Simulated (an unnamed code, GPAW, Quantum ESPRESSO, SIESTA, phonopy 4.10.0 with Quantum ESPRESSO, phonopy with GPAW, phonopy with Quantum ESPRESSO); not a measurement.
# H (I4/mmm): bases and programs for finite displacements

How far do programs and bases agree on the phonons of H (I4/mmm)?

Main program and level: Quantum ESPRESSO 7.5; DFT LDA, scalar-relativistic, plane waves, PseudoDojo norm-conserving pseudopotentials (first level).

**1. Set-up**

The structure is tetragonal, space group I4/mmm (No. 139). Conventional cell: a = 3.383 Å, b = 3.383 Å, c = 4.117 Å, α = 90.00°, β = 90.00°, γ = 90.00°. Nearest to H lie 1 H at 0.74 Å.

**2. A first look**

A cheap run with smearing and empty bands tells whether the crystal has a gap, which sets the smearing width and the k meshes later on.

This step: DFT LDA, scalar-relativistic, plane waves, PAW; PAW set soft_1 (unnamed code).

Contents of input.yaml:

```yaml
crystal:
  lattice:
    - [-1.69153447, 1.69153447, 2.05847399]
    - [1.69153447, -1.69153447, 2.05847399]
    - [1.69153447, 1.69153447, -2.05847399]
  atoms:
    - { symbol: H, position: [0.90986229, 0.90986229, 0.0] }
    - { symbol: H, position: [0.09013771, 0.09013771, 0.0] }
kpoints:
  mp_grid: { grid: [8, 8, 8] }
hamiltonian:
  xc: lda
  pseudopotentials: { kind: paw, paw: { folder: soft_1 }, xc_functional: pbe }
scf:
  occupations: { method: gaussian, width: 0.1 }
output:
  forces: true
  stress: true
  eigenvalues: true
```

Run with:

```sh
$ dft run input.yaml --threads 4 --pin off --max-ram 9216MiB --backend cpu --events-out ev --progress --plain --runs-dir out
```

Output:

```text
Engine: dft, x86_64-unknown-linux-gnu
Pseudopotentials: kind: paw
Pseudopotential: H, paw, valence charge 1, recommended cutoff 420 eV (normal), soft_1/H.paw
Functional definition: SPW92
  exchange = slater_x
  correlation = pw_c
Crystal: 2 atoms, lattice volume = 23.560 Å³
Basis set: ecut = 420 eV, 467 PW (Γ)
Bands: 5, of which v1, the nominal top of the filled ones, is band 1 counted from 1 (0 counted from 0)
Symmetry: 16 space group operations
Space group: I4/mmm (ITA 139), of the structure as read, at distance tolerance 2.9e-5 Å
k-points: 59 of 512
Non-local potential: H, projectors of the file, l = 0: 2, l = 1: 1
PAW form: soft (Blöchl's): semilocal exchange-correlation on the pseudo side does not see the compensation charge
PAW one-centre angular grid: H, 110 points (default); XC on 64 Gauss nodes
Initial density: superposition of atomic densities (chi_scale 0.1, normalization cell)
[...]
E_vxc        = -21.701418  (∫ρ·V_xc dr)
  E_paw        = -1.195108  (= ΣΔE_a)
  E_vpaw       = -1.557157  (= ΣTr[D̂ρ^β])
  E_aug_tail   = -0.001943  (compensation charges beyond the density's cutoff)
  E_ewald      = -8.928127
  E_smearing   = -0.000000  (= −TS)
  E_closure    = -0.000000  (closes the sum)
  Σ components = -31.024078   (vs F -31.024078, Δ=0.00e0)
--- Forces (eV/Å), atoms counted from 1 ---
  atom   1  H     -0.00000000    -0.00000000    -0.97327253
  atom   2  H      0.00000000     0.00000000     0.97327253
  max |Σ_I F_I| component: 2.22e-16 eV/Å
--- Stress (GPa, compression-positive) ---
       -0.709027      -0.000000      -0.000000
       -0.000000      -0.709027       0.000000
       -0.000000       0.000000       4.264879
  P = ⅓ Tr σ = 0.9489 GPa (9.489 kbar)
--- Band table (eV; the first three rows and the last of 59) ---
  k-point 0: bands = ["-10.3965", "5.2463", "9.1211", "15.2718", "15.2718"]
  k-point 1: bands = ["-10.1655", "4.7141", "8.4084", "13.8535", "14.9753"]
  k-point 2: bands = ["-9.5491", "3.6126", "7.1692", "11.4344", "12.0912"]
  k-point 58: bands = ["-7.8283", "1.8426", "6.9491", "7.7218", "7.7218"]
[key lines of the parts left out:]
SCF converged after 6 iterations
Free energy (F): -31.024078 eV
Fermi energy:    -3.677363 eV
```

Run time: 0.37 s. Hardware: 4 threads of Intel Xeon Platinum 8259CL at 2.50GHz (Skylake/Cascade Lake), shared host; peak memory 0.27 GiB.

Worked out from the results:

- pressure: 0.9489 GPa
- gap on the k-mesh: 8.303 eV
- volume per atom: 11.78 Å³

A gap of 8.3 eV opens on this mesh, so the crystal is taken as an insulator; the start stands at 0.95 GPa.

**3. The level's own cell, Quantum ESPRESSO LDA**

A level has its own equilibrium cell, which is sought here; levels that aren't relaxed below take the first one's cell. Plane waves with PseudoDojo NC potentials: the basis doesn't move with the atoms and converges with the cutoff.

This step: DFT LDA, scalar-relativistic, plane waves, PseudoDojo norm-conserving pseudopotentials (Quantum ESPRESSO 7.5).

Contents of relax.py:

```python
import os
import numpy as np
from ase.io import read, write
from ase.calculators.espresso import Espresso, EspressoProfile
from ase.constraints import FixSymmetry
from ase.optimize import BFGS
from ase.filters import FrechetCellFilter

def calculator(label):
    return Espresso(profile=EspressoProfile(command='mpirun -n 4 pw.x -nk 4', pseudo_dir=os.path.abspath('pseudo')), directory=label,
                    pseudopotentials={'H': 'H.upf'}, kpts=(8, 8, 8),
                    input_data=dict(ecutwfc=77.0, ecutrho=308.0, occupations='smearing', smearing='gaussian', degauss=0.002, conv_thr=1e-10,
                                    mixing_beta=0.7, electron_maxstep=200, tprnfor=True, tstress=True))

atoms = read('POSCAR')
atoms.set_constraint(FixSymmetry(atoms, symprec=1e-3))
atoms.calc = calculator('relax')
opt = BFGS(FrechetCellFilter(atoms), trajectory='relax.traj')
if not opt.run(fmax=0.002, steps=80):
    raise RuntimeError('relaxation not converged')
print('cell', atoms.cell.cellpar().round(4), 'volume per atom', round(atoms.get_volume() / len(atoms), 4))
```

Contents of POSCAR:

```
H 
 1.0000000000000000
    -1.6915344699999999    1.6915344699999999    2.0584739900000000
     1.6915344699999999   -1.6915344699999999    2.0584739900000000
     1.6915344699999999    1.6915344699999999   -2.0584739900000000
 H  
   2
Direct
  0.9098622899999999  0.9098622900000001 -0.0000000000000000
  0.0901377100000000  0.0901377100000000 -0.0000000000000000
```

Run with:

```sh
$ python relax.py
```

Output:

```text
[banners, grids, parts of the stress and lines that vanish by symmetry left out]
[clock times left out]
Step          Energy          fmax
BFGS:    0      -31.025161        0.918326
BFGS:    1      -31.037121        0.059316
BFGS:    2      -31.037253        0.055503
BFGS:    3      -31.038328        0.151282
[...]
BFGS:   17      -31.068663        0.004308
BFGS:   18      -31.068663        0.000454
cell [  2.7681   2.7681   2.7681 119.0122 119.0122  91.7197] volume per atom 7.6069
```

Step by step:

| step | energy less that of the first step (eV) | largest force (eV/Å) | volume (Å³) |
| --- | --- | --- | --- |
| 1 | 0.0000 | 0.9183 | 23.56 |
| 2 | -0.0120 | 0.0234 | 23.59 |
| 3 | -0.0121 | 0.0026 | 23.56 |
| 4 | -0.0132 | 0.1517 | 23.24 |
| 5 | -0.0150 | 0.3096 | 22.59 |
| 6 | -0.0204 | 0.6034 | 20.58 |
| 7 | -0.0277 | 0.8554 | 17.49 |
| 8 | -0.0344 | 0.7109 | 15.94 |
| 9 | -0.0420 | 0.1425 | 15.30 |
| 10 | -0.0423 | 0.0043 | 15.36 |
| 11 | -0.0423 | 0.0036 | 15.29 |
| 12 | -0.0423 | 0.0056 | 15.29 |
| 13 | -0.0424 | 0.0342 | 15.20 |
| 14 | -0.0425 | 0.0633 | 15.10 |
| 15 | -0.0428 | 0.1004 | 14.96 |
| 16 | -0.0431 | 0.1031 | 14.89 |
| 17 | -0.0434 | 0.0546 | 15.04 |
| 18 | -0.0435 | 0.0046 | 15.22 |
| 19 | -0.0435 | 0.0005 | 15.21 |

| cell as run | before | after | change |
| --- | --- | --- | --- |
| a (Å) | 3.156 | 2.768 | -12.3 % |
| b (Å) | 3.156 | 2.768 | -12.3 % |
| c (Å) | 3.156 | 2.768 | -12.3 % |
| α (°) | 115.18 | 119.01 | +3.3 % |
| β (°) | 115.18 | 119.01 | +3.3 % |
| γ (°) | 98.58 | 91.72 | -7.0 % |
| volume (Å³/atom) | 11.78 | 7.61 | -35.4 % |

The atoms that moved most (Å, as changes of fractional coordinates times the final cell):

| atom | dx | dy | dz | length |
| --- | --- | --- | --- | --- |
| H1 | 0.000 | 0.000 | -0.038 | 0.038 |
| H2 | 0.000 | 0.000 | 0.038 | 0.038 |

The relaxed structure:

```xyz
2
Lattice="-1.4046 1.4046 1.9277 1.4046 -1.4046 1.9277 1.4046 1.4046 -1.9277" Properties=species:S:1:pos:R:3 pbc="T T T"
H     0.0000    0.0000    3.4704
H     0.0000    0.0000    0.3850
```

Numbers from this step:

| Quantity | Value |
| --- | --- |
| volume per atom | 7.607 Å³ |

The cutoff is raised for this step, since the stress converges more slowly than the forces and a low one would shrink the cell.

**4. Displaced cells, Quantum ESPRESSO LDA (own cell)**

Moving one atom of a 2×2×2 supercell by 0.02 Å and reading all forces gives a row of force constants; symmetry keeps the number of cells small.

Contents of forces.py:

```python
import os
import numpy as np
from ase.io import read, write
from ase.calculators.espresso import Espresso, EspressoProfile
from glob import glob

def calculator(label):
    return Espresso(profile=EspressoProfile(command='mpirun -n 4 pw.x -nk 4', pseudo_dir=os.path.abspath('pseudo')), directory=label,
                    pseudopotentials={'H': 'H.upf'}, kpts=(4, 4, 4),
                    input_data=dict(ecutwfc=62.0, ecutrho=248.0, occupations='smearing', smearing='gaussian', degauss=0.002, conv_thr=1e-10,
                                    mixing_beta=0.7, electron_maxstep=200, tprnfor=True, tstress=False))

forces = []
for name in sorted(glob('POSCAR-*')):
    atoms = read(name, format='vasp')
    atoms.calc = calculator(name.replace('POSCAR', 'disp'))
    forces.append(atoms.get_forces())
    print(name, 'energy', round(atoms.get_potential_energy(), 6), 'eV  largest force', round(float(abs(forces[-1]).max()), 5), 'eV/A', flush=True)
np.save('forces.npy', np.array(forces))
```

Contents of POSCAR:

```
H 
 1.0000000000000000
    -1.4046469999999995    1.4046470000000020    1.9277262000000002
     1.4046470000000002   -1.4046470000000006    1.9277262000000002
     1.4046470000000004    1.4046470000000013   -1.9277261999999993
 H  
   2
Direct
  0.9001298999999999  0.9001298999999999 -0.0000000000000001
  0.0998701000000000  0.0998701000000000 -0.0000000000000000
```

Contents of displace.py:

```python
import phonopy
from phonopy.interface.calculator import read_crystal_structure, write_supercells_with_displacements

cell, info = read_crystal_structure('POSCAR', interface_mode='vasp')
ph = phonopy.Phonopy(cell, supercell_matrix=[2, 2, 2], primitive_matrix='P')
ph.generate_displacements(distance=0.02)
write_supercells_with_displacements('vasp', ph.supercell, ph.supercells_with_displacements)
ph.save('phonopy_disp.yaml')
print(len(ph.supercells_with_displacements), 'displaced supercells of', len(ph.supercell), 'atoms')
```

Run with:

```sh
$ python displace.py
$ python forces.py
```

Output:

```text
POSCAR-001 energy -248.522681 eV  largest force 0.45199 eV/A
POSCAR-002 energy -248.522778 eV  largest force 0.42009 eV/A
```

The largest force components lie between 0.42 and 0.45 eV/Å.

**5. From forces to phonons, Quantum ESPRESSO LDA (own cell)**

Forces over shifts give the constants, symmetry fills in the rest, and the drift of the forces is removed so that the acoustic modes vanish at Γ. Only wavevectors that fit the supercell are exact.

Contents of phonons.py:

```python
import numpy as np
import phonopy

ph = phonopy.load('phonopy_disp.yaml', produce_fc=False, is_nac=False)
f = np.load('forces.npy')
ph.forces = f - f.mean(axis=1, keepdims=True)
ph.produce_force_constants()
ph.symmetrize_force_constants()
ph.run_mesh([2, 2, 2], is_gamma_center=True)
for q, w, x in zip(ph.mesh.qpoints, ph.mesh.weights, ph.mesh.frequencies):
    print('q', np.round(q, 4), 'weight', w, 'THz', np.round(x, 3))
ph.run_mesh([15, 15, 15], is_gamma_center=True)
ph.run_thermal_properties(temperatures=[100, 300], cutoff_frequency=0.05)
for t, F, S, C in zip(*ph.thermal_properties.thermal_properties):
    print(f'T {t:.0f} K  F {F:.3f} kJ/mol  S {S:.3f} J/K/mol  Cv {C:.3f} J/K/mol')
```

Run with:

```sh
$ python phonons.py
```

Output:

```text
q [0. 0. 0.] weight 1 THz [ -0.      0.      0.      5.167   5.167 122.183]
q [-0.5  0.   0. ] weight 4 THz [ -3.137   5.786   5.885   7.523  10.119 122.934]
q [ 0.5 -0.5  0. ] weight 2 THz [ -7.337   7.863   8.158   8.813   9.995 122.943]
q [-0.5 -0.5  0.5] weight 1 THz [ -6.962  -6.962   8.168   8.168  10.332 123.947]
T 100 K  F 29.946 kJ/mol  S 7.546 J/K/mol  Cv 14.307 J/K/mol
T 300 K  F 25.687 kJ/mol  S 33.175 J/K/mol  Cv 29.666 J/K/mol
```

Numbers from this step:

```
share of modes beyond 3i cm⁻¹ on the dense interpolated mesh       : 0.1666
lowest frequency on the path                                       : -244.7 cm⁻¹
highest optical zone-centre mode (no LO-TO term)                   : 4076 cm⁻¹
lowest optical zone-centre mode                                    : 172.3 cm⁻¹
lowest mode on the q mesh (acoustic ones at the zone centre apart) : -244.7 cm⁻¹
```

No LO-TO term; unit eigenvectors of the mass-weighted matrix. Modes at Γ:

| mode | frequency (cm⁻¹) |
| --- | --- |
| 1 | 0.0 |
| 2 | 0.0 |
| 3 | 0.0 |
| 4 | 172.3 |
| 5 | 172.3 |
| 6 | 4075.6 |

Displacements in mode 5 (172.3 cm⁻¹), the largest set to 1:
```
H1   1.00  0.01  0.00
H2  -1.00 -0.01  0.00
```

Displacements in mode 6 (4075.6 cm⁻¹), the largest set to 1:
```
H1   0.00  0.00  1.00
H2   0.00  0.00 -1.00
```

Frequencies (cm⁻¹) at each irreducible wavevector; negative means imaginary. Frequencies by wavevector:

| q (fractions) | star | mode 1 | mode 2 | mode 3 | mode 4 | mode 5 | mode 6 |
| --- | --- | --- | --- | --- | --- | --- | --- |
| 0 0 0 | 1 | 0 | 0 | 0 | 172.3 | 172.3 | 4076 |
| -0.5 0 0 | 4 | -104.6 | 193 | 196.3 | 250.9 | 337.6 | 4101 |
| 0.5 -0.5 0 | 2 | -244.7 | 262.3 | 272.1 | 294 | 333.4 | 4101 |
| -0.5 -0.5 0.5 | 1 | -232.2 | -232.2 | 272.5 | 272.5 | 344.6 | 4134 |

Phonopy, no LO-TO term. Phonon branches along the path, in cm⁻¹:

| point | branch 1 | branch 2 | branch 3 | branch 4 | branch 5 | branch 6 |
| --- | --- | --- | --- | --- | --- | --- |
| Γ | 0 | 0 | 0 | 172 | 172 | 4076 |
| halfway | -129 | 186 | 196 | 236 | 241 | 4088 |
| X | -245 | 262 | 272 | 294 | 333 | 4101 |
| halfway | -193 | 222 | 273 | 320 | 340 | 4100 |
| P | 100 | 100 | 273 | 341 | 341 | 4098 |
| halfway | -21 | 151 | 242 | 301 | 337 | 4100 |
| N | -105 | 193 | 196 | 251 | 338 | 4101 |
| halfway | 21 | 118 | 166 | 219 | 246 | 4088 |
| Γ | 0 | 0 | 0 | 172 | 172 | 4076 |
| halfway | -130 | -130 | 244 | 255 | 255 | 4103 |
| M | -232 | -232 | 272 | 272 | 345 | 4134 |
| halfway | -233 | -212 | 268 | 280 | 340 | 4132 |
| S | -233 | -146 | 256 | 296 | 328 | 4126 |
| jump to S0 | -233 | -146 | 256 | 296 | 328 | 4126 |
| halfway | -135 | 161 | 182 | 240 | 260 | 4093 |
| Γ | 0 | 0 | 0 | 172 | 172 | 4076 |
| jump to X | -245 | 262 | 272 | 294 | 333 | 4101 |
| halfway | -243 | 247 | 264 | 289 | 324 | 4106 |
| R | -238 | 92 | 268 | 302 | 316 | 4119 |
| jump to G | -238 | 92 | 268 | 302 | 316 | 4119 |
| halfway | -234 | -190 | 271 | 281 | 336 | 4130 |
| M | -232 | -232 | 272 | 272 | 345 | 4134 |

The phonon branches as a text plot (rows in cm⁻¹; labels by their first letter):

```
   4043 |********************************************************
   3861 |
   3678 |
   3496 |
   3313 |
   3131 |
   2948 |
   2766 |
   2583 |
   2401 |
   2219 |
   2036 |
   1854 |
   1671 |
   1489 |
   1306 |
   1124 |
    941 |
    759 |
    576 |
    394 |      ***************            ********       ********
    211 |********************************************************
     29 |***         *****     *******          *    ****
   -153 |   *********     *****       ***************    ********
         Γ       X   P      N      Γ        M S|S      Γ|X R|G  M
```

The thermal lines of the log leave the imaginary modes out and are not taken as results.

The lowest mode on the 2×2×2 mesh, acoustic ones at Γ apart, is imaginary, 245i cm⁻¹.

**6. Relaxing the cell, SIESTA LDA SZ**

A level has its own equilibrium cell, which is sought here; levels that aren't relaxed below take the first one's cell. Strictly confined atomic orbitals (SZ) keep the basis small; forces then carry an error of the basis and a ripple from the real-space grid.

This step: DFT LDA, numerical atomic orbitals (SZ), PseudoDojo norm-conserving pseudopotentials converted to PSML (SIESTA 5.4.2).

Contents of relax.py:

```python
import os
import numpy as np
from ase.io import read, write
from ase.units import Rydberg
from ase.calculators.siesta import Siesta
from ase.calculators.siesta.parameters import Species
from ase.constraints import FixSymmetry
from ase.optimize import BFGS
from ase.filters import FrechetCellFilter

def calculator(label):
    return Siesta(label='siesta', directory=label, command='mpirun -n 4 siesta < PREFIX.fdf > PREFIX.out', xc='PW92', basis_set='SZ',
                  energy_shift=0.002 * Rydberg, mesh_cutoff=800 * Rydberg, spin='non-polarized', pseudo_path=os.path.abspath('pseudo'), symlink_pseudos=True,
                  species=[Species(symbol=e, basis_set='SZ', pseudopotential=e + '.psml') for e in ['H']],
                  fdf_arguments={'kgrid.MonkhorstPack': ['10 0 0 0.0', '0 10 0 0.0', '0 0 10 0.0'], 'SCF.DM.Tolerance': 1e-6, 'MaxSCFIterations': 200, 'SCF.MustConverge': True,
                                 'ElectronicTemperature': '0.01 eV', 'SCF.Mixer.Weight': 0.2, 'SCF.Mixer.History': 8, 'Diag.ParallelOverK': True,
                                 'Grid.CellSampling': ['0.5 0.5 0.0', '0.5 0.0 0.5', '0.0 0.5 0.5']})

atoms = read('POSCAR')
atoms.set_constraint(FixSymmetry(atoms, symprec=1e-3))
atoms.calc = calculator('relax')
opt = BFGS(FrechetCellFilter(atoms), trajectory='relax.traj')
if not opt.run(fmax=0.002, steps=80):
    raise RuntimeError('relaxation not converged')
print('cell', atoms.cell.cellpar().round(4), 'volume per atom', round(atoms.get_volume() / len(atoms), 4))
```

POSCAR is that of step 4.

Run with:

```sh
$ python relax.py
```

Output:

```text
stopping program
Stopping Program from Node:    0
  Proc: [[57369,1],0]
  Errorcode: 1

NOTE: invoking MPI_ABORT causes Open MPI to kill all MPI processes.
You may or may not see output from other processes, depending on
exactly when Open MPI kills them.

"abort". This may have caused other processes in the application to be
terminated by signals sent by prterun (as reported here).
```

The run ended with an error: “Errorcode: 1”.

The program stopped before it gave forces, so this level gives no phonons.

**7. Relaxing the atoms, GPAW LDA dzp**

The cell is kept, and the atoms are brought to rest at this level, so that the force constants belong to its own geometry. Atomic orbitals (dzp) on a grid make a smaller and less complete basis than plane waves.

This step: DFT LDA, scalar-relativistic, numerical atomic orbitals (dzp), GPAW PAW setups (GPAW 26.7.0).

Contents of relax.py:

```python
import os
import numpy as np
from ase.io import read, write
from gpaw import GPAW, FermiDirac
from ase.constraints import FixSymmetry
from ase.optimize import BFGS

def calculator(label):
    return GPAW(mode='lcao', basis='dzp', h=0.14, xc='LDA', kpts={'size': (10, 10, 10), 'gamma': True},
                occupations=FermiDirac(0.01), convergence={'density': 1e-7}, maxiter=200, txt=label + '.txt')

atoms = read('POSCAR')
atoms.set_constraint(FixSymmetry(atoms, symprec=1e-3))
atoms.calc = calculator('relax')
opt = BFGS(atoms, trajectory='relax.traj')
if not opt.run(fmax=0.002, steps=80):
    raise RuntimeError('relaxation not converged')
print('cell', atoms.cell.cellpar().round(4), 'volume per atom', round(atoms.get_volume() / len(atoms), 4))
```

POSCAR is that of step 6.

Run with:

```sh
$ mpirun -n 4 gpaw python relax.py
```

Output:

```text
[clock times left out]
Step          Energy          fmax
BFGS:    0       -6.619952        0.837227
BFGS:    1       -6.630503        0.060783
BFGS:    2       -6.630564        0.004345
BFGS:    3       -6.630565        0.000034
cell [  2.7681   2.7681   2.7681 119.0122 119.0122  91.7197] volume per atom 7.6069
cell [  2.7681   2.7681   2.7681 119.0122 119.0122  91.7197] volume per atom 7.6069
cell [  2.7681   2.7681   2.7681 119.0122 119.0122  91.7197] volume per atom 7.6069
cell [  2.7681   2.7681   2.7681 119.0122 119.0122  91.7197] volume per atom 7.6069
```

Step by step:

| step | energy less that of the first step (eV) | largest force (eV/Å) |
| --- | --- | --- |
| 1 | 0.0000 | 0.8372 |
| 2 | -0.0106 | 0.0608 |
| 3 | -0.0106 | 0.0043 |
| 4 | -0.0106 | 0.0000 |

The atoms that moved most (Å):

| atom | dx | dy | dz | length |
| --- | --- | --- | --- | --- |
| H1 | 0.000 | 0.000 | -0.013 | 0.013 |
| H2 | 0.000 | 0.000 | 0.013 | 0.013 |

Final coordinates:

```xyz
2
Lattice="-1.4046 1.4046 1.9277 1.4046 -1.4046 1.9277 1.4046 1.4046 -1.9277" Properties=species:S:1:pos:R:3 pbc="T T T"
H     0.0000    0.0000    3.4574
H     0.0000    0.0000    0.3980
```

The free energy falls by 5.3 meV an atom, and the optimiser's largest gradient ends at 3.4e-5 eV/Å.

[end of part 1 of 2]

[Host names and launcher messages were left out of these logs when they were recorded.]

[Logs are printed without paths, hosts, clocks, repeated set-up lines and the standing remarks that a program may print on its own settings, such as how far it seeks lower states.]

[Hosts, paths, dates, database ids (printed as entryN), source tags and the programs' standing remarks are cut or masked in the printed files.]
